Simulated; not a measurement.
# Collinear magnetic orders of Sr2CuO3

A self-consistent run ends on one state, which hangs on the start. Several orders of Sr2CuO3 are therefore started and their energies compared.

Method: LDA; plane-wave spin-polarised DFT, collinear, default PAW files, self-consistent single point.

## 1. The structure

Symmetry: Immm, No. 71, orthorhombic system. Conventional cell: a = 3.485 Å, b = 3.912 Å, c = 12.688 Å, α = 90.00°, β = 90.00°, γ = 90.00°. Sr has 7 O at 2.52 to 2.62 Å nearest. Nearest to Cu lie 4 O at 1.95 to 1.96 Å. Nearest to O lie 1 Cu at 1.95 Å and 5 Sr at 2.52 to 2.62 Å. Nearest to O lie 2 Cu at 1.96 Å and 4 Sr at 2.56 Å. Farther neighbours and most contacts between anions are not listed.

## 2. Order 1, typed as ferro +

The first start has every moment pointing the same way.

Contents of input.yaml:

```yaml
crystal:
  lattice:
    - [-1.7425, 1.956, 6.344]
    - [1.7425, -1.956, 6.344]
    - [1.7425, 1.956, -6.344]
  atoms:
    - { symbol: Sr, position: [0.1476, 0.6476, 0.5] }
    - { symbol: Sr, position: [0.8524, 0.3524, 0.5] }
    - { symbol: Cu, position: [0.5, 0.0, 0.5], spin: 1.0 }
    - { symbol: O, position: [0.346, 0.846, 0.5] }
    - { symbol: O, position: [0.654, 0.154, 0.5] }
    - { symbol: O, position: [0.0, 0.0, 0.0] }
magnetization:
  spin_polarized: true
kpoints:
  mp_grid: { grid: [12, 12, 12] }
hamiltonian:
  xc: lda
scf:
  occupations: { method: fermi_dirac, width: 0.1 }
checkpoint:
  write: ground.run
  compress: false
  write_wavefunctions: false
  write_every: 100000
```

On the command line:

```
$ dft run input.yaml --threads 4 --pin off --max-ram 8192MiB --backend cpu --events-out ev --progress --plain --runs-dir out
```

Numbers of over 12 decimals in the logs are rounded to 6 here.

The log of the run:

```text
basis.fft_grid_basis auto: the FFT boxes are laid along the combinations [[1, 0, 1], [0, 1, 1], [0, 0, 1]] of the cell's own vectors, 3.912, 3.485 and 6.864 Å long. The dense box has 27×24×48 points. Along the cell's own vectors, as sized, it would have 48×48×48, 3.56 times as many. Of the 8 symmetry operations that the crystal satisfies within crystal.symmetry.tolerance (time reversal apart; of a slab, those that ke [...]
Engine: dft, x86_64-unknown-linux-gnu
Pseudopotentials: kind: paw
Pseudopotential: Sr, paw, valence charge 10, recommended cutoff 420 eV (normal), Sr.paw
Pseudopotential: Cu, paw, valence charge 19, recommended cutoff 420 eV (normal), Cu.paw
Pseudopotential: O, paw, valence charge 6, recommended cutoff 420 eV (normal), O.paw
Functional definition: SPW92
  exchange = slater_x
  correlation = pw_c
Crystal: 6 atoms, lattice volume = 86.490 Å³
Basis set: ecut = 420 eV, 1699 PW (Γ), FFT grids on a1+a3, a2+a3, a3
Bands: 35, of which v1, the nominal top of the filled ones, is band 29 counted from 1 (28 counted from 0)
Symmetry: 8 space group operations
Space group: Immm (ITA 71), of the structure as read, at distance tolerance 4.4e-5 Å
Magnetic group: BNS 71.533 (UNI 631), of the structure as read, at distance tolerance 4.4e-5 Å
k-points: 280 of 1728
Non-local potential: Sr, projectors of the file, l = 0: 3, l = 1: 2, l = 2: 2
Non-local potential: Cu, projectors of the file, l = 0: 3, l = 1: 2, l = 2: 3, l = 3: 1
Non-local potential: O, projectors of the file, l = 0: 2, l = 1: 2, l = 2: 1
PAW form: soft (Blöchl's): semilocal exchange-correlation on the pseudo side does not see the compensation charge
PAW frozen core: Sr, regenerated for the run's functional, and the local potential with it (the file was generated under x = pbe(κ = 0.804, μ = 0.219515), c = pbe(β = 0.066725))
PAW frozen core: Cu, regenerated for the run's functional, and the local potential with it (the file was generated under x = pbe(κ = 0.804, μ = 0.219515), c = pbe(β = 0.066725))
PAW frozen core: O, regenerated for the run's functional, and the local potential with it (the file was generated under x = pbe(κ = 0.804, μ = 0.219515), c = pbe(β = 0.066725))
PAW one-centre angular grid: Sr, 110 points (default); XC on 64 Gauss nodes
PAW one-centre angular grid: Cu, 590 points (default); XC on 64 Gauss nodes
PAW one-centre angular grid: O, 110 points (default); XC on 64 Gauss nodes
Initial density: superposition of atomic densities (chi_scale 0.1, normalization cell, long waves kept (reshape's long-wave potential 0.07 eV rms))
Starting moments: Σ|m| = 1 μB on 1 of 6 sites
Initial wavefunctions: pseudopotential atomic-orbital guess
Functional: x = slater, c = lda
SCF iter   1: F=—  HF=-15119.417449 eV  |F-HF|=—  |Δ(HF+E_count)|=         —  Δρ=1.13e-1 (↑1.13e-1 ↓6.79e-2)  dr2=2.79e1  dr2_m=6.16e-1  M=0.377 μB ∫|m|=0.495 μB  β_m=0.30  ethr=3.10e-3  ⟨swp⟩=8.4  Hψ=101539  notcnv=0
preconditioner: auto → Kerker (q_TF=auto, 2.545 Å⁻¹)  [metal: Δε(μ)=0.001 eV  Ē_g=12.415 eV  σ=0.100 eV  W_gap=0.00  n_scr=24 (ndim 8)  ℏωp=26.8 eV  f_vac=0.000  D(μ)=1.73/eV (n_scr^D=10)]
spin=Collinear: Kerker preconditioning applied to the charge; magnetization (m = ρ↑ − ρ↓) channel mixes plain (no charge-response kernel on spin).
SCF iter   2: F=—  HF=-15117.369371 eV  |F-HF|=—  |Δ(HF+E_count)|=    2.05e0  Δρ=6.31e-2 (↑3.01e-2 ↓6.31e-2)  dr2=3.80e0  dr2_m=9.76e-1  M=0.163 μB ∫|m|=0.218 μB  β_m=0.30  ethr=3.10e-3  ⟨swp⟩=3.3  Hψ=50392  notcnv=0
SCF iter   3: F=—  HF=-15116.544912 eV  |F-HF|=—  |Δ(HF+E_count)|=   8.24e-1  Δρ=3.93e-2 (↑3.93e-2 ↓1.71e-2)  dr2=2.86e0  dr2_m=4.03e-1  M=0.190 μB ∫|m|=0.257 μB  β_m=0.30  ethr=3.10e-3  ⟨swp⟩=2.4  Hψ=43692  notcnv=0  defer=634
SCF iter   4: F=—  HF=-15116.103424 eV  |F-HF|=—  |Δ(HF+E_count)|=   4.41e-1  Δρ=2.69e-2 (↑2.69e-2 ↓1.49e-2)  dr2=1.19e0  dr2_m=2.71e-1  M=0.156 μB ∫|m|=0.207 μB  β_m=0.30  ethr=3.10e-3  ⟨swp⟩=2.9  Hψ=26896  notcnv=0  defer=468
SCF iter   5: F=—  HF=-15115.811695 eV  |F-HF|=—  |Δ(HF+E_count)|=   2.92e-1  Δρ=2.91e-2 (↑8.09e-3 ↓2.91e-2)  dr2=3.87e-1  dr2_m=2.14e-1  M=0.108 μB ∫|m|=0.144 μB  β_m=0.30  ethr=2.08e-3  ⟨swp⟩=4.0  Hψ=40836  notcnv=0  defer=476
SCF iter   6: F=—  HF=-15115.813077 eV  |F-HF|=—  |Δ(HF+E_count)|=   1.38e-3  Δρ=1.77e-2 (↑8.24e-3 ↓1.77e-2)  dr2=1.04e-1  dr2_m=1.21e-1  M=0.094 μB ∫|m|=0.126 μB  β_m=0.30  ethr=6.78e-4  ⟨swp⟩=2.1  Hψ=25314  notcnv=0  defer=566
SCF iter   7: F=—  HF=-15115.796398 eV  |F-HF|=—  |Δ(HF+E_count)|=   1.67e-2  Δρ=1.11e-2 (↑1.11e-2 ↓8.03e-3)  dr2=1.75e-2  dr2_m=7.07e-2  M=0.081 μB ∫|m|=0.109 μB  β_m=0.30  ethr=1.83e-4  ⟨swp⟩=2.1  Hψ=26003  notcnv=0  defer=566
SCF iter   8: F=—  HF=-15115.797223 eV  |F-HF|=—  |Δ(HF+E_count)|=   8.25e-4  Δρ=9.03e-3 (↑9.03e-3 ↓6.01e-3)  dr2=7.88e-3  dr2_m=4.35e-2  M=0.069 μB ∫|m|=0.092 μB  β_m=0.30  ethr=3.07e-5  ⟨swp⟩=2.0  Hψ=27119  notcnv=0  defer=570
Mixer restart at iter 8: flushing history
spin-set hold released at iteration 8 (site moments contracting): the magnetisation degrees of freedom join the quasi-Newton model from the next iteration; the mixer history was flushed
SCF iter   9: F=—  HF=-15115.802507 eV  |F-HF|=—  |Δ(HF+E_count)|=   5.28e-3  Δρ=7.07e-3 (↑7.07e-3 ↓4.78e-3)  dr2=5.22e-3  dr2_m=2.71e-2  M=0.058 μB ∫|m|=0.078 μB  β_m=0.59  ethr=1.38e-5  ⟨swp⟩=1.1  Hψ=19580  notcnv=0  defer=570
[...]
SCF iter  11: F=—  HF=-15115.809203 eV  |F-HF|=—  |Δ(HF+E_count)|=   5.21e-4  Δρ=8.64e-4 (↑6.11e-4 ↓8.64e-4)  dr2=9.83e-4  dr2_m=7.96e-5  M=0.008 μB ∫|m|=0.013 μB  β_m=0.62  ethr=6.89e-6  ⟨swp⟩=2.0  Hψ=31069  notcnv=0  defer=594
SCF iter  12: F=—  HF=-15115.809301 eV  |F-HF|=—  |Δ(HF+E_count)|=   9.83e-5  Δρ=4.63e-4 (↑2.94e-4 ↓4.63e-4)  dr2=3.92e-4  dr2_m=3.72e-5  M=0.005 μB ∫|m|=0.008 μB  β_m=0.81  ethr=1.72e-6  ⟨swp⟩=2.0  Hψ=27296  notcnv=0  defer=630
SCF iter  13: F=—  HF=-15115.809369 eV  |F-HF|=—  |Δ(HF+E_count)|=   6.77e-5  Δρ=3.64e-4 (↑2.76e-4 ↓3.64e-4)  dr2=2.67e-4  dr2_m=2.12e-6  M=0.001 μB ∫|m|=0.002 μB  β_m=0.71  ethr=6.87e-7  ⟨swp⟩=2.0  Hψ=26820  notcnv=0  defer=630
SCF iter  14: F=—  HF=-15115.809297 eV  |F-HF|=—  |Δ(HF+E_count)|=   7.18e-5  Δρ=7.73e-5 (↑6.17e-5 ↓7.73e-5)  dr2=3.41e-5  dr2_m=1.33e-7  M=-0.000 μB ∫|m|=0.000 μB  β_m=0.86  ethr=4.69e-7  ⟨swp⟩=2.0  Hψ=27884  notcnv=0  defer=631
SCF iter  15: F=—  HF=-15115.809303 eV  |F-HF|=—  |Δ(HF+E_count)|=   5.63e-6  Δρ=9.60e-5 (↑7.14e-5 ↓9.60e-5)  dr2=3.35e-5  dr2_m=1.51e-7  M=-0.000 μB ∫|m|=0.000 μB  β_m=0.93  ethr=5.98e-8  ⟨swp⟩=2.4  Hψ=27145  notcnv=0  defer=660
SCF iter  16: F=—  HF=-15115.809298 eV  |F-HF|=—  |Δ(HF+E_count)|=   5.12e-6  Δρ=4.69e-5 (↑4.69e-5 ↓4.56e-5)  dr2=5.28e-6  dr2_m=1.70e-7  M=-0.000 μB ∫|m|=0.000 μB  β_m=0.75  ethr=5.87e-8  ⟨swp⟩=2.1  Hψ=24929  notcnv=0  defer=660
SCF iter  17: F=—  HF=-15115.809297 eV  |F-HF|=—  |Δ(HF+E_count)|=   1.33e-6  Δρ=1.24e-5 (↑1.24e-5 ↓1.15e-5)  dr2=1.98e-7  dr2_m=7.36e-8  M=-0.000 μB ∫|m|=0.000 μB  β_m=0.87  ethr=9.26e-9  ⟨swp⟩=2.0  Hψ=31573  notcnv=0  defer=658
SCF iter  18: F=—  HF=-15115.809297 eV  |F-HF|=—  |Δ(HF+E_count)|=   7.36e-8  Δρ=3.90e-6 (↑3.90e-6 ↓3.44e-6)  dr2=9.43e-9  dr2_m=9.71e-9  M=-0.000 μB ∫|m|=0.000 μB  β_m=0.94  ethr=1.75e-10  ⟨swp⟩=3.0  Hψ=42068  notcnv=0
SCF iter  19: F=—  HF=-15115.809297 eV  |F-HF|=—  |Δ(HF+E_count)|=   5.32e-9  Δρ=7.33e-7 (↑5.45e-7 ↓7.33e-7)  dr2=2.48e-10  dr2_m=2.84e-10  M=-0.000 μB ∫|m|=0.000 μB  β_m=0.97  ethr=1.65e-11  ⟨swp⟩=3.0  Hψ=44374  notcnv=0
SCF iter  20: F=-15115.809297 eV  HF=-15115.809297 eV  |F-HF|=2.15e-10  |Δ(HF+E_count)|=  1.51e-10  Δρ=2.46e-7 (↑2.46e-7 ↓1.34e-7)  dr2=9.67e-11  dr2_m=7.02e-12  M=-0.000 μB ∫|m|=0.000 μB  ethr=1.00e-12  ⟨swp⟩=2.9  Hψ=42255  notcnv=0
SCF 1 converged in 20 iterations: F = -15115.809297 eV  dr2 = 9.67e-11
  greatest PAW one-centre occupation: 1.000 electrons in one spin orbital (limit 2), on the Cu atom at site 2 (counted from 0), in its partial waves of l = 0
WARN: the starting moments were not kept: the SCF closed with an absolute magnetisation of 2.6e-6 μB, where they sum to 1 μB in size (1 site). That is at most 0.1 of that sum. Measured as dr2_m measures the in/out step, that magnetisation stands 1.6e-12 eV from none, at or under the dr2_threshold of 1.0e-7 eV: it is no larger than a step whose dr2_m would equal this threshold. The system may hold no moment; this SCF  [...]
SCF converged after 20 iterations
Magnetization: -0.0000 μB (28.5000 up, 28.5000 down)
Absolute magnetization: 0.0000 μB (∫|ρ↑−ρ↓|, with the PAW one-centre terms)
Spin contamination: 0.0000 ħ² per cell (⟨S²⟩ above its minimum at these occupations)
Per-site moments (μB) at R_I (Å): [(6.402929853931758e-8, 1.038386), (6.402929860600684e-8, 1.038386), (-1.442247720357155e-7, 0.8060052), (-4.4625702797178405e-7, 0.806005), (-4.4625702781886644e-7, 0.8060052), (-5.465133759168533e-7, 0.80685)]
Free energy (F): -15115.809297 eV
Harris-Foulkes:  -15115.809297 eV  (|F-HF|=2.15e-10)
Internal energy: -15115.782035 eV  (E = F + TS)
E sigma→0 (E₀):  -15115.795666 eV
Entropy (-TS):   -0.027262 eV (-4.544 meV/atom)
Fermi energy:    9.996152 eV
--- Per-component energies (eV) ---
  E_band       = -582.639067
  E_kinetic    = 1313.925327
  E_local      = -8075.671625  (includes V_loc(G=0)·N_el)
  E_nonlocal   = 954.122897
  E_hartree    = 3294.164784
  E_xc         = -652.350478
  E_vxc        = -722.242737  (∫ρ·V_xc dr)
  E_paw        = -7224.189584  (= ΣΔE_a)
  E_vpaw       = -641.110678  (= ΣTr[D̂ρ^β])
  E_aug_tail   = 0.007709  (compensation charges beyond the density's cutoff)
  E_ewald      = -4727.119759
  E_core_change = 1.328695  (= ΣΔE_core)
  E_smearing   = -0.027262  (= −TS)
  E_closure    = 0.000000  (closes the sum)
  Σ components = -15115.809297   (vs F -15115.809297, Δ=0.00e0)
```

The job ended after 22 s (4 threads of AMD EPYC 9B14 (Zen 4), shared host; peak memory 1.3 GiB; 86 s of CPU time).

The column dr2 measures how far the density is from self-consistency, as an energy; F and HF (Harris–Foulkes) agree once it is small.

The site moment vanishes on all atoms.

The run ends non-magnetic by the rule used here (no moment over 0.15 μB; the largest is 0.000).

## 3. Run 2 (antiferro q=(0,0,1/2) +−)

Wavevectors q are in fractions of the reciprocal vectors of the first cell as typed.

Now an order with opposed moments, at the same cutoff and smearing.

The cell is doubled to 12 atoms to hold this order.

Contents of input.yaml:

```yaml
crystal:
  lattice:
    - [-1.7425, 1.956, 6.344]
    - [1.7425, -1.956, 6.344]
    - [3.485, 3.912, -12.688]
  atoms:
    - { symbol: Sr, position: [0.1476, 0.6476, 0.25] }
    - { symbol: Sr, position: [0.1476, 0.6476, 0.75] }
    - { symbol: Sr, position: [0.8524, 0.3524, 0.25] }
    - { symbol: Sr, position: [0.8524, 0.3524, 0.75] }
    - { symbol: Cu, position: [0.5, 0.0, 0.25], spin: 1.0 }
    - { symbol: Cu, position: [0.5, 0.0, 0.75], spin: -1.0 }
    - { symbol: O, position: [0.346, 0.846, 0.25] }
    - { symbol: O, position: [0.346, 0.846, 0.75] }
    - { symbol: O, position: [0.654, 0.154, 0.25] }
    - { symbol: O, position: [0.654, 0.154, 0.75] }
    - { symbol: O, position: [0.0, 0.0, 0.0] }
    - { symbol: O, position: [0.0, 0.0, 0.5] }
magnetization:
  spin_polarized: true
kpoints:
  mp_grid: { grid: [12, 12, 6] }
hamiltonian:
  xc: lda
scf:
  occupations: { method: fermi_dirac, width: 0.1 }
checkpoint:
  write: ground.run
  compress: false
  write_wavefunctions: false
  write_every: 100000
output:
  write_density: true
  write_potential: true
  elf: true
  volumetric_format: npy
```

The log of the run:

```text
[...]
Crystal: 12 atoms, lattice volume = 172.980 Å³
Basis set: ecut = 420 eV, 3387 PW (Γ), FFT grids on a1−a2, a2, a1+a2+a3
Bands: 70, of which v1, the nominal top of the filled ones, is band 57 counted from 1 (56 counted from 0)
Symmetry: 4 space group operations
[...]
k-points: 242 of 864
[...]
Starting moments: Σ|m| = 2 μB on 2 of 12 sites
Starting magnetic order: antiferromagnet; a translation exchanges its spin sublattices: spin-degenerate at every k-point
[...]
SCF iter   1: F=—  HF=-30238.854592 eV  |F-HF|=—  |Δ(HF+E_count)|=         —  Δρ=9.06e-2 (↑9.06e-2 ↓9.06e-2)  dr2=5.31e1  dr2_m=1.06e0  M=0.000 μB ∫|m|=1.056 μB  β_m=0.30  ethr=3.10e-3  ⟨swp⟩=10.7  Hψ=87951  notcnv=0  defer=5
[...]
SCF iter   2: F=—  HF=-30234.684583 eV  |F-HF|=—  |Δ(HF+E_count)|=    4.17e0  Δρ=4.37e-2 (↑4.37e-2 ↓4.37e-2)  dr2=7.32e0  dr2_m=1.32e0  M=0.000 μB ∫|m|=0.798 μB  β_m=0.30  ethr=3.10e-3  ⟨swp⟩=4.0  Hψ=43119  notcnv=0  defer=224
[...]
spin=Collinear: Resta preconditioning applied to the charge; magnetization (m = ρ↑ − ρ↓) channel mixes plain (no charge-response kernel on spin).
SCF iter   3: F=—  HF=-30232.870196 eV  |F-HF|=—  |Δ(HF+E_count)|=    1.81e0  Δρ=2.45e-2 (↑2.45e-2 ↓2.45e-2)  dr2=4.91e0  dr2_m=3.43e-1  M=0.000 μB ∫|m|=0.991 μB  β_m=0.30  ethr=3.10e-3  ⟨swp⟩=3.0  Hψ=36635  notcnv=0  defer=1189
[...]
SCF iter  21: F=-30231.618592 eV  HF=-30231.618592 eV  |F-HF|=2.18e-11  |Δ(HF+E_count)|=  5.02e-10  Δρ=6.61e-8 (↑6.61e-8 ↓6.61e-8)  dr2=3.02e-11  dr2_m=1.43e-12  M=0.000 μB ∫|m|=0.000 μB  ethr=4.49e-12  ⟨swp⟩=2.0  Hψ=31747  notcnv=0
SCF 1 converged in 21 iterations: F = -30231.618592 eV  dr2 = 3.02e-11
[...]
SCF converged after 21 iterations
Magnetization: 0.0000 μB (57.0000 up, 57.0000 down)
Absolute magnetization: 0.0000 μB (∫|ρ↑−ρ↓|, with the PAW one-centre terms)
[...]
Per-site moments (μB) at R_I (Å): [(-1.5929877358321385e-8, 1.038386), (1.592987735832126e-8, 1.03838592), (-1.5929876872286e-8, 1.038386), (1.592987687228609e-8, 1.03838592), (-2.4768005870876915e-6, 0.8060052), (2.4768005870876936e-6, 0.806005), (-4.1989882613508865e-7, 0.806005), (4.198988261350887e-7, 0.806005), (-4.1989882588611486e-7, 0.8060052), (4.1989882588611475e-7, 0.806005), (7.639473195416268e-16, 0.80685), (-7.639473087321694e-16, 0.80685)]
Free energy (F): -30231.618592 eV
[...]
Internal energy: -30231.564069 eV  (E = F + TS)
E sigma→0 (E₀):  -30231.591330 eV
Entropy (-TS):   -0.054524 eV (-4.544 meV/atom)
Fermi energy:    9.996147 eV
[...]
--- Band table (eV; the first three rows and the last of 484) ---
  k-point 0 ↑: bands = [... 53 lower, 8.5026, 8.5465, 8.6511, 8.7168, 10.7829, 11.0587, 11.5443, 12.9822, ... 9 higher]
  k-point 1 ↑: bands = [... 53 lower, 8.4331, 8.5569, 8.6665, 8.8294, 10.6766, 11.4154, 11.7978, 13.2300, ... 9 higher]
  k-point 2 ↑: bands = [... 53 lower, 8.2549, 8.4168, 8.5655, 9.4015, 10.3883, 12.2467, 12.3919, 13.8232, ... 9 higher]
  k-point 241 ↓: bands = [... 53 lower, 8.2053, 8.6119, 8.6119, 10.0574, 10.0574, 13.0274, 13.0274, 14.1012, ... 9 higher]
```

It took 63 s on 4 threads; peak memory 2.9 GiB.

The site moment vanishes on all atoms.

The run ends non-magnetic by the rule used here (no moment over 0.15 μB; the largest is 0.000).

## 4. Summary of results

```
lowest state found        : non-magnetic
starts that kept a moment : 0 of 2
```

In words: None of the 2 starts keeps a moment, so these runs find no magnetism at this level; orders in larger cells may still exist. The runs' energies spread over under 0.001 meV an atom.

To bear in mind: Only free energies at a smearing of 0.1 eV are compared; with states at the Fermi level the differences shift at zero width. Only 1 distinct collinear end states were compared; further patterns, canted and longer-period orders are not in the ranking. The cell is a database entry; whether it is the phase that this substance takes at low temperature was not checked, so the results belong to this structure alone. This state has no gap, for one spin at least. Whether the real crystal is a metal was not checked: correlation or a distortion that this level or cell lacks can open a gap in such compounds.

[Logs and program files are shortened in this print: banners, set-up blocks, solver, clock and traceback lines can be left out without a mark of their own.]

[Logs are printed without paths, hosts, clocks, repeated set-up lines and the standing remarks that a program may print on its own settings, such as how far it seeks lower states.]

[Hosts, paths, dates, database ids (printed as entryN), source tags and the programs' standing remarks are cut or masked in the printed files.]

[Where a cell is said to come from a database of computed structures, the database is the Materials Project.]
